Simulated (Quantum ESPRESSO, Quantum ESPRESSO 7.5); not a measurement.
**Work-function anisotropy of V**

Which face of V holds its electrons most tightly, and does packing explain the order?

Main program and level: Quantum ESPRESSO 7.5; plane-wave DFT, PBE, PseudoDojo norm-conserving pseudopotentials (geometry by pw.x at PBE, GBRV ultrasoft).

**Measured values to reproduce.**

“Anisotropic work function of elemental crystals” (2019, arxiv:1902.07811) quotes from earlier work for V (polycrystalline sample, no single face): work function, loosely compared (polycrystalline sample, no single face) 4.3 eV.

**1. Starting point**

The cell holds 7 atoms: 7 V. Cell: a = 2.615 Å, b = 2.615 Å, c = 28.813 Å, α = 90.0°, β = 90.0°, γ = 70.5°. It derives from V. Vacuum lies along c.

This run has no spin polarisation, although V can carry a moment. A spin-polarised state was not tried and may lie lower.

**2. Relaxing the ions of (110), PBE**

The free layers are relaxed; atoms flagged 0 0 0 stay at their bulk places.

Input file 110.relax.in:

```
&control
  prefix = '110.relax'
  outdir = './out'
  pseudo_dir = './pseudo'
  nstep = 40
  forc_conv_thr = 0.001
  calculation = 'relax'
/
&system
  ibrav = 0
  nat = 7
  ntyp = 1
  ecutwfc = 40
  ecutrho = 200
  occupations = 'smearing'
  smearing = 'mv'
  degauss = 0.02
/
&electrons
  conv_thr = 1e-07
  mixing_beta = 0.4
  electron_maxstep = 120
  mixing_mode = 'local-TF'
/
&ions
/
ATOMIC_SPECIES
  V   50.9415  v_pbe_v1.4.uspp.F.UPF
CELL_PARAMETERS angstrom
  2.13546247918337 -1.51000000000000 0.00000000000000
  2.13546247918337 1.51000000000000 0.00000000000000
  0.00000000000000 0.00000000000000 28.81277487510024
ATOMIC_POSITIONS crystal
  V   0.000000000000 0.000000000000 0.277654617949
  V   0.500000000000 0.500000000000 0.351769745299
  V   0.000000000000 0.000000000000 0.425884872650 0 0 0
  V   0.500000000000 0.500000000000 0.500000000000 0 0 0
  V   0.000000000000 0.000000000000 0.574115127350 0 0 0
  V   0.500000000000 0.500000000000 0.648230254701
  V   0.000000000000 0.000000000000 0.722345382051
K_POINTS automatic
  12 12 1 0 0 0
```

On the command line:

```sh
> OMP_NUM_THREADS=1 mpirun -n 4 pw.x -nk 4 -in 110.relax.in > 110.relax.out
```

The program printed:

```text
Program PWSCF v.7.5 starts
[citation notice left out]

     Parallel version (MPI & OpenMP), running on       4 processor cores
     Number of MPI processes:                 4
     Threads/MPI process:                     1

     MPI processes distributed on     1 nodes
[...]
Current dimensions of program PWSCF are:
     Max number of different atomic species (ntypx) = 10
     Max number of k-points (npk) =  40000
     Max angular momentum in pseudopotentials (lmaxx) =  4
     Message from routine setup:
     using ibrav=0 with symmetry is DISCOURAGED, use correct ibrav instead

     K-points division:     npool     =       4
     Subspace diagonalization in iterative solution of the eigenvalue problem:
     a serial algorithm will be used

     G-vector sticks info
     --------------------
     sticks:   dense  smooth     PW     G-vecs:    dense   smooth      PW
     Sum         367     283     99                59811    42613    8417

     Using Slab Decomposition

     bravais-lattice index     =            0
     lattice parameter (alat)  =       4.9424  a.u.
     unit-cell volume          =    1253.9510 (a.u.)^3
     number of atoms/cell      =            7
     number of atomic types    =            1
     number of electrons       =        91.00
     number of Kohn-Sham states=           55
     kinetic-energy cutoff     =      40.0000  Ry
     charge density cutoff     =     200.0000  Ry
     scf convergence threshold =      1.0E-07
     mixing beta               =       0.4000
     number of iterations used =            8  local-TF  mixing
     energy convergence thresh.=      1.0E-04
     force convergence thresh. =      1.0E-03
     Exchange-correlation=  SLA  PW   PBX  PBC
                           (   1   4   3   4   0   0   0)
     nstep                     =           40

     celldm(1)=   4.942384  celldm(2)=   0.000000  celldm(3)=   0.000000
     celldm(4)=   0.000000  celldm(5)=   0.000000  celldm(6)=   0.000000

     crystal axes: (cart. coord. in units of alat)
               a(1) = (   0.816497  -0.577350   0.000000 )
               a(2) = (   0.816497   0.577350   0.000000 )
               a(3) = (   0.000000   0.000000  11.016598 )

     reciprocal axes: (cart. coord. in units 2 pi/alat)
               b(1) = (  0.612372 -0.866025  0.000000 )
               b(2) = (  0.612372  0.866025 -0.000000 )
               b(3) = ( -0.000000  0.000000  0.090772 )

     PseudoPot. # 1 for V  read from file:
     ./pseudo/v_pbe_v1.4.uspp.F.UPF
     Pseudo is Ultrasoft + core correction, Zval = 13.0
     Generated by new atomic code, or converted to UPF format
     Using radial grid of  853 points,  6 beta functions with:
                l(1) =   0
                l(2) =   0
                l(3) =   1
                l(4) =   1
                l(5) =   2
                l(6) =   2
     Q(r) pseudized with  8 coefficients,  rinner =    1.100   1.100   1.100
                                                       1.100   1.100

     atomic species   valence    mass     pseudopotential
     V                13.00    50.94150     V ( 1.00)

      8 Sym. Ops., with inversion, found

   Cartesian axes

     site n.     atom                  positions (alat units)
         1        V      tau(   1) = (   0.0000000   0.0000000   3.0588094  )
         2        V      tau(   2) = (   0.8164966   0.0000000   3.8753060  )
         3        V      tau(   3) = (   0.0000000   0.0000000   4.6918025  )
         4        V      tau(   4) = (   0.8164966   0.0000000   5.5082991  )
         5        V      tau(   5) = (   0.0000000   0.0000000   6.3247957  )
         6        V      tau(   6) = (   0.8164966   0.0000000   7.1412923  )
         7        V      tau(   7) = (   0.0000000   0.0000000   7.9577889  )

     number of k points=    43  Marzari-Vanderbilt smearing, width (Ry)=  0.0200
                       cart. coord. in units 2pi/alat
        k(    1) = (   0.0000000   0.0000000   0.0000000), wk =   0.0138889
        k(    2) = (   0.0510310   0.0721688   0.0000000), wk =   0.0555556
        k(    3) = (   0.1020621   0.1443376   0.0000000), wk =   0.0555556
        k(    4) = (   0.1530931   0.2165064   0.0000000), wk =   0.0555556
        k(    5) = (   0.2041241   0.2886751   0.0000000), wk =   0.0555556
        k(    6) = (   0.2551552   0.3608439   0.0000000), wk =   0.0555556
        k(    7) = (  -0.3061862  -0.4330127   0.0000000), wk =   0.0277778
        k(    8) = (   0.1020621  -0.0000000   0.0000000), wk =   0.0277778
        k(    9) = (   0.1530931   0.0721688   0.0000000), wk =   0.0555556
        k(   10) = (   0.2041241   0.1443376   0.0000000), wk =   0.0555556
[...]
k(   43) = (  -0.6123724   0.0000000   0.0000000), wk =   0.0138889

     Dense  grid:    59811 G-vectors     FFT dimensions: (  24,  24, 250)

     Smooth grid:    42613 G-vectors     FFT dimensions: (  20,  20, 225)

     Estimated max dynamical RAM per process >     147.26 MB

     Estimated total dynamical RAM >     545.25 MB

     Check: negative core charge=   -0.000004

     Initial potential from superposition of free atoms

     starting charge      90.9914, renormalised to      91.0000

     negative rho (up, down):  8.441E-03 0.000E+00
     Starting wfcs are   70 randomized atomic wfcs

     total cpu time spent up to now is        6.7 secs

     per-process dynamical memory:    96.6 Mb

     Self-consistent Calculation

     iteration #  1     ecut=    40.00 Ry     beta= 0.40
     Davidson diagonalization with overlap
     ethr =  1.00E-02,  avg # of iterations =  2.8

     negative rho (up, down):  1.035E-02 0.000E+00

     total cpu time spent up to now is       19.4 secs

     total energy              =   -1015.22905870 Ry
     estimated scf accuracy    <      18.97822699 Ry

     iteration #  2     ecut=    40.00 Ry     beta= 0.40
[...]
negative rho (up, down):  1.076E-02 0.000E+00

[...]
total energy              =   -1015.38255183 Ry
     estimated scf accuracy    <       1.54509398 Ry

     iteration #  3     ecut=    40.00 Ry     beta= 0.40
[...]
negative rho (up, down):  1.249E-02 0.000E+00

[...]
total energy              =   -1015.32221024 Ry
     estimated scf accuracy    <       2.55340758 Ry

     iteration #  4     ecut=    40.00 Ry     beta= 0.40
[...]
negative rho (up, down):  1.275E-02 0.000E+00

[...]
total energy              =   -1015.36588115 Ry
[...]
-31.2274 -31.1521 -31.1046 -31.0901 -31.0615 -31.0200 -30.9928 -30.9606
   -30.9450 -30.9203 -30.8766 -30.8637   1.4949   1.8393   2.3736   3.0405
     3.6930   4.1455   4.3115   5.1335   5.1393   5.3219   5.5505   5.7037
     5.7360   5.7459   5.7904   5.8133   5.8415   5.9011   6.0064   6.1045
     6.1702   7.5234   7.5353   8.0385   8.0877   8.1791   8.2119

          k = 0.2041 0.2887 0.0000 (  5326 PWs)   bands (ev):

   -57.5579 -57.5579 -57.4232 -57.4217 -57.3727 -57.3484 -57.3108 -31.6416
   -31.6404 -31.6070 -31.6050 -31.5157 -31.5038 -31.4446 -31.4036 -31.3605
   -31.2751 -31.1977 -31.1423 -31.1046 -31.0741 -31.0576 -31.0337 -30.9647
   -30.9549 -30.9202 -30.8752 -30.8675   2.4810   2.6501   2.9366   3.3332
     3.7824   4.2118   4.5381   5.1805   5.1888   5.2821   5.3353   5.4239
     5.4738   5.6009   5.6690   5.8408   5.9177   6.0754   6.2174   6.3118
     6.3844   8.0933   8.1192   8.1470   8.1960   8.3523   8.4263

          k = 0.2552 0.3608 0.0000 (  5345 PWs)   bands (ev):

   -57.5385 -57.5385 -57.4024 -57.4022 -57.3471 -57.3373 -57.3098 -31.7225
   -31.7199 -31.6803 -31.6707 -31.6004 -31.5742 -31.5204 -31.4111 -31.3866
   -31.2632 -31.2154 -31.1684 -31.1238 -31.0913 -31.0760 -31.0751 -30.9645
   -30.9549 -30.9185 -30.8744 -30.8708   3.1518   3.1598   3.3156   3.3856
     3.6912   4.0341   4.3460   5.1329   5.1833   5.1909   5.2086   5.2289
     5.3058   5.3408   5.7673   5.9100   6.1431   6.4675   6.8204   7.0420
     7.2974   8.1876   8.2587   8.4056   8.4579   8.4634   8.5180

[...]
the Fermi energy is     6.2410 ev

!    total energy              =   -1015.36759732 Ry
     estimated scf accuracy    <       0.00000007 Ry
     smearing contrib. (-TS)   =       0.00182735 Ry
     internal energy E=F+TS    =   -1015.36942467 Ry

     The total energy is F=E-TS. E is the sum of the following terms:
     one-electron contribution =   -9969.38178444 Ry
     hartree contribution      =    4992.93535206 Ry
     xc contribution           =    -137.16289519 Ry
     ewald contribution        =    4098.23990291 Ry

     convergence has been achieved in  22 iterations

     negative rho (up, down):  1.219E-02 0.000E+00

     Forces acting on atoms (cartesian axes, Ry/au):

     atom    1 type  1   force =     0.00000000    0.00000000    0.02289351
     atom    2 type  1   force =     0.00000000    0.00000000   -0.01389332
     atom    3 type  1   force =     0.00000000    0.00000000   -0.00220385
     atom    4 type  1   force =     0.00000000    0.00000000    0.00000000
     atom    5 type  1   force =     0.00000000    0.00000000    0.00220385
     atom    6 type  1   force =     0.00000000    0.00000000    0.01389332
     atom    7 type  1   force =     0.00000000    0.00000000   -0.02289351

     Total force =     0.037872     Total SCF correction =     0.001275

     BFGS Geometry Optimization
     Energy error            =      1.4E-03 Ry
     Gradient error          =      2.3E-02 Ry/Bohr

     number of scf cycles    =   1
     number of bfgs steps    =   0

     energy             new  =   -1015.3675973227 Ry

     new trust radius        =       0.0228935114 bohr
     new conv_thr            =       0.0000001000 Ry

ATOMIC_POSITIONS (crystal)
V                0.0000000000        0.0000000000        0.2780750816
V                0.5000000000        0.5000000000        0.3515145797
V                0.0000000000        0.0000000000        0.4258848726    0   0   0
V                0.5000000000        0.5000000000        0.5000000000    0   0   0
V                0.0000000000        0.0000000000        0.5741151274    0   0   0
V                0.5000000000        0.5000000000        0.6484854203
V                0.0000000000        0.0000000000        0.7219249184

[...]
NEW-OLD atomic charge density approx. for the potential

     Check: negative core charge=   -0.000004

     negative rho (up, down):  1.219E-02 0.000E+00

     total cpu time spent up to now is      294.6 secs

     per-process dynamical memory:   115.7 Mb

     Self-consistent Calculation

     iteration #  1     ecut=    40.00 Ry     beta= 0.40
     Davidson diagonalization with overlap
     ethr =  1.00E-06,  avg # of iterations =  6.1

     negative rho (up, down):  1.214E-02 0.000E+00

     total cpu time spent up to now is      321.6 secs

     total energy              =   -1015.36887318 Ry
     estimated scf accuracy    <       0.00278039 Ry

[...]
iteration #  9     ecut=    40.00 Ry     beta= 0.40
[...]
negative rho (up, down):  1.213E-02 0.000E+00

[...]
End of self-consistent calculation

[...]
the Fermi energy is     6.2426 ev

!    total energy              =   -1015.36896814 Ry
     estimated scf accuracy    <       0.00000006 Ry
     smearing contrib. (-TS)   =       0.00175879 Ry
     internal energy E=F+TS    =   -1015.37072693 Ry

     The total energy is F=E-TS. E is the sum of the following terms:
     one-electron contribution =   -9983.83855335 Ry
     hartree contribution      =    5000.18444640 Ry
     xc contribution           =    -137.17314633 Ry
     ewald contribution        =    4105.45652634 Ry

     convergence has been achieved in   9 iterations

     negative rho (up, down):  1.213E-02 0.000E+00

     Forces acting on atoms (cartesian axes, Ry/au):

     atom    1 type  1   force =     0.00000000    0.00000000    0.02130478
     atom    2 type  1   force =     0.00000000    0.00000000   -0.01196160
     atom    3 type  1   force =     0.00000000    0.00000000   -0.00232949
     atom    4 type  1   force =     0.00000000    0.00000000    0.00000000
     atom    5 type  1   force =     0.00000000    0.00000000    0.00232949
     atom    6 type  1   force =     0.00000000    0.00000000    0.01196160
     atom    7 type  1   force =     0.00000000    0.00000000   -0.02130478

     Total force =     0.034554     Total SCF correction =     0.000889
     Energy error            =      1.4E-03 Ry
     Gradient error          =      2.1E-02 Ry/Bohr

     number of scf cycles    =   2
     number of bfgs steps    =   1

     energy             old  =   -1015.3675973227 Ry
     energy             new  =   -1015.3689681395 Ry

     CASE: energy            _new < energy            _old

     WARNING: bfgs curvature condition failed, Theta= 0.877
     new trust radius        =       0.0251828626 bohr
     new conv_thr            =       0.0000000137 Ry

ATOMIC_POSITIONS (crystal)
V                0.0000000000        0.0000000000        0.2785375916
V                0.5000000000        0.5000000000        0.3512501777
V                0.0000000000        0.0000000000        0.4258848726    0   0   0
V                0.5000000000        0.5000000000        0.5000000000    0   0   0
V                0.0000000000        0.0000000000        0.5741151274    0   0   0
V                0.5000000000        0.5000000000        0.6487498223
V                0.0000000000        0.0000000000        0.7214624084

[...]
NEW-OLD atomic charge density approx. for the potential

     Check: negative core charge=   -0.000004

     negative rho (up, down):  1.233E-02 0.000E+00

     total cpu time spent up to now is      437.9 secs

     per-process dynamical memory:   115.7 Mb

     Self-consistent Calculation

     iteration #  1     ecut=    40.00 Ry     beta= 0.40
     Davidson diagonalization with overlap
     ethr =  1.00E-06,  avg # of iterations =  6.2

     negative rho (up, down):  1.231E-02 0.000E+00

     total cpu time spent up to now is      465.8 secs

     total energy              =   -1015.37019149 Ry
     estimated scf accuracy    <       0.00409216 Ry

[...]
iteration # 12     ecut=    40.00 Ry     beta= 0.40
[...]
negative rho (up, down):  1.230E-02 0.000E+00

[...]
End of self-consistent calculation

[...]
-31
[key lines of the parts left out:]
total energy              =   -1015.37603657 Ry
```

The job ended after 40 min (4 MPI ranks of AMD EPYC 7571, shared host; peak memory 0.77 GiB; 2.7 h of CPU time).

The steps of the relaxation:

```
step  energy less that of the first step (eV)  largest force (eV/Å)
   1                                   0.0000                0.5886
   2                                  -0.0187                0.5478
   3                                  -0.0369                0.5007
   4                                  -0.0597                0.4218
   5                                  -0.0835                0.2841
   6                                  -0.0952                0.2366
   7                                  -0.0972                0.1932
   8                                  -0.0996                0.1637
   9                                  -0.1033                0.1309
  10                                  -0.1085                0.0982
  11                                  -0.1148                0.0855
  12                                  -0.1197                0.0509
  13                                  -0.1205                0.0239
```

The atoms that moved most (Å):

```
atom     dx     dy      dz  length
  V1  0.000  0.000   0.203   0.203
  V7  0.000  0.000  -0.203   0.203
  V6  0.000  0.000  -0.036   0.036
  V2  0.000  0.000   0.036   0.036
```

The relaxed structure:

```cif
data_structure
_symmetry_space_group_name_H-M 'P 1'
_symmetry_Int_Tables_number 1
_cell_length_a 2.6154
_cell_length_b 2.6154
_cell_length_c 28.8128
_cell_angle_alpha 90.000
_cell_angle_beta 90.000
_cell_angle_gamma 70.529
_cell_volume 185.82
loop_
_atom_site_label
_atom_site_type_symbol
_atom_site_fract_x
_atom_site_fract_y
_atom_site_fract_z
_atom_site_occupancy
V1 V 0.00000 0.00000 0.28469 1
V2 V 0.50000 0.50000 0.35303 1
V3 V 0.00000 0.00000 0.42588 1
V4 V 0.50000 0.50000 0.50000 1
V5 V 0.00000 0.00000 0.57412 1
V6 V 0.50000 0.50000 0.64697 1
V7 V 0.00000 0.00000 0.71531 1
```

The relaxation lowers the energy by 17 meV an atom. On the free atoms the largest force ends at 0.024 eV/Å.

This step gave:

| Property | Result |
| --- | --- |
| free energy | -13814.9004 eV |
| Fermi energy | 6.253 eV |

(Part 1 of 6 ends here.)

[Logs are printed without paths, hosts, clocks, repeated set-up lines and the standing remarks that a program may print on its own settings, such as how far it seeks lower states.]

[Hosts, paths, dates, database ids (printed as entryN), source tags and the programs' standing remarks are cut or masked in the printed files.]

[Maps of the electrostatic potential energy from the unnamed code leave out the sawtooth potential of an applied field or a dipole correction, so their vacuum need not be flat; planar profiles and work functions include it.]
